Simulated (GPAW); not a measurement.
BeTe (F-43m): refractive index against wavelength

The refractive index of BeTe (F-43m) below the direct gap (3.61 eV on the mesh) is read from one computed spectrum, n = √(Re ε).

Cell: a, b, c = 3.917, 3.917, 3.917 Å (primitive vectors), 2 atoms.

Method: GPAW 26.7.0, RPBE, RPA, k-mesh 16×16×16, local fields up to 50 eV, Lorentzian half width 0.1 eV.

Launch of the response step: `OMP_NUM_THREADS=1 python df.py`. The run took 35 s, its band step included, on 1 thread of Arm Neoverse V2 (shared host).

```tsv
wavelength (nm)	photon energy E (eV)	n
1550	0.800	2.6514
1310	0.946	2.6613
1064	1.165	2.6796
850	1.459	2.7113
700	1.771	2.7558
633	1.959	2.7887
532	2.331	?
```

In the single-oscillator model n² − 1 = E₀E_d/(E₀² − E²), so 1/(n² − 1) = E₀/E_d − E²/(E₀E_d) is linear in E².

Working, on the rows shown:

| x = E² (eV²) | y = 1/(n² − 1) |
| --- | --- |
| 0.639837 | 0.16584 |
| 0.895757 | 0.164406 |
| 1.35784 | 0.161806 |
| 2.12762 | 0.157452 |
| 3.13716 | 0.151643 |
| 3.83641 | 0.147561 |

Means: x̄ = 1.9991, ȳ = 0.15812. Σ(x − x̄)(y − ȳ) = -0.04665, Σ(x − x̄)² = 8.164. Slope = -0.04665 / 8.164 = -0.005714; intercept = ȳ − slope · x̄ = 0.16954. Turned back into n, the line misses the rows shown by at most 0.00051.

Q: Predict the last column of the withheld row from the fit.

A: At x = 5.4314 the line gives y = 0.13851, that is 2.8670. The run gave 2.8712, so the extrapolation is off by 0.0042, 1.9 % of the range in the table.

Refitted with all rows, the slope is -0.005788 and the intercept 0.16966. These give E₀ = √(intercept/−slope) = 5.41 eV and E_d = E₀/intercept = 31.9 eV; E₀ is 1.5 times the direct gap. The electronic limit at long wavelengths, without lattice vibrations, is n = √(1 + 1/intercept) = 2.626. The cell comes from an older database entry, whose edges can be off by a per cent or so. Excitons are left out; RPBE gaps are as a rule too small. The values come from a sum over the points of one k-mesh and carry its error, which grows as the direct gap shrinks. Spin-orbit coupling is left out.

[Logs are printed without paths, hosts, clocks, repeated set-up lines and the standing remarks that a program may print on its own settings, such as how far it seeks lower states.]
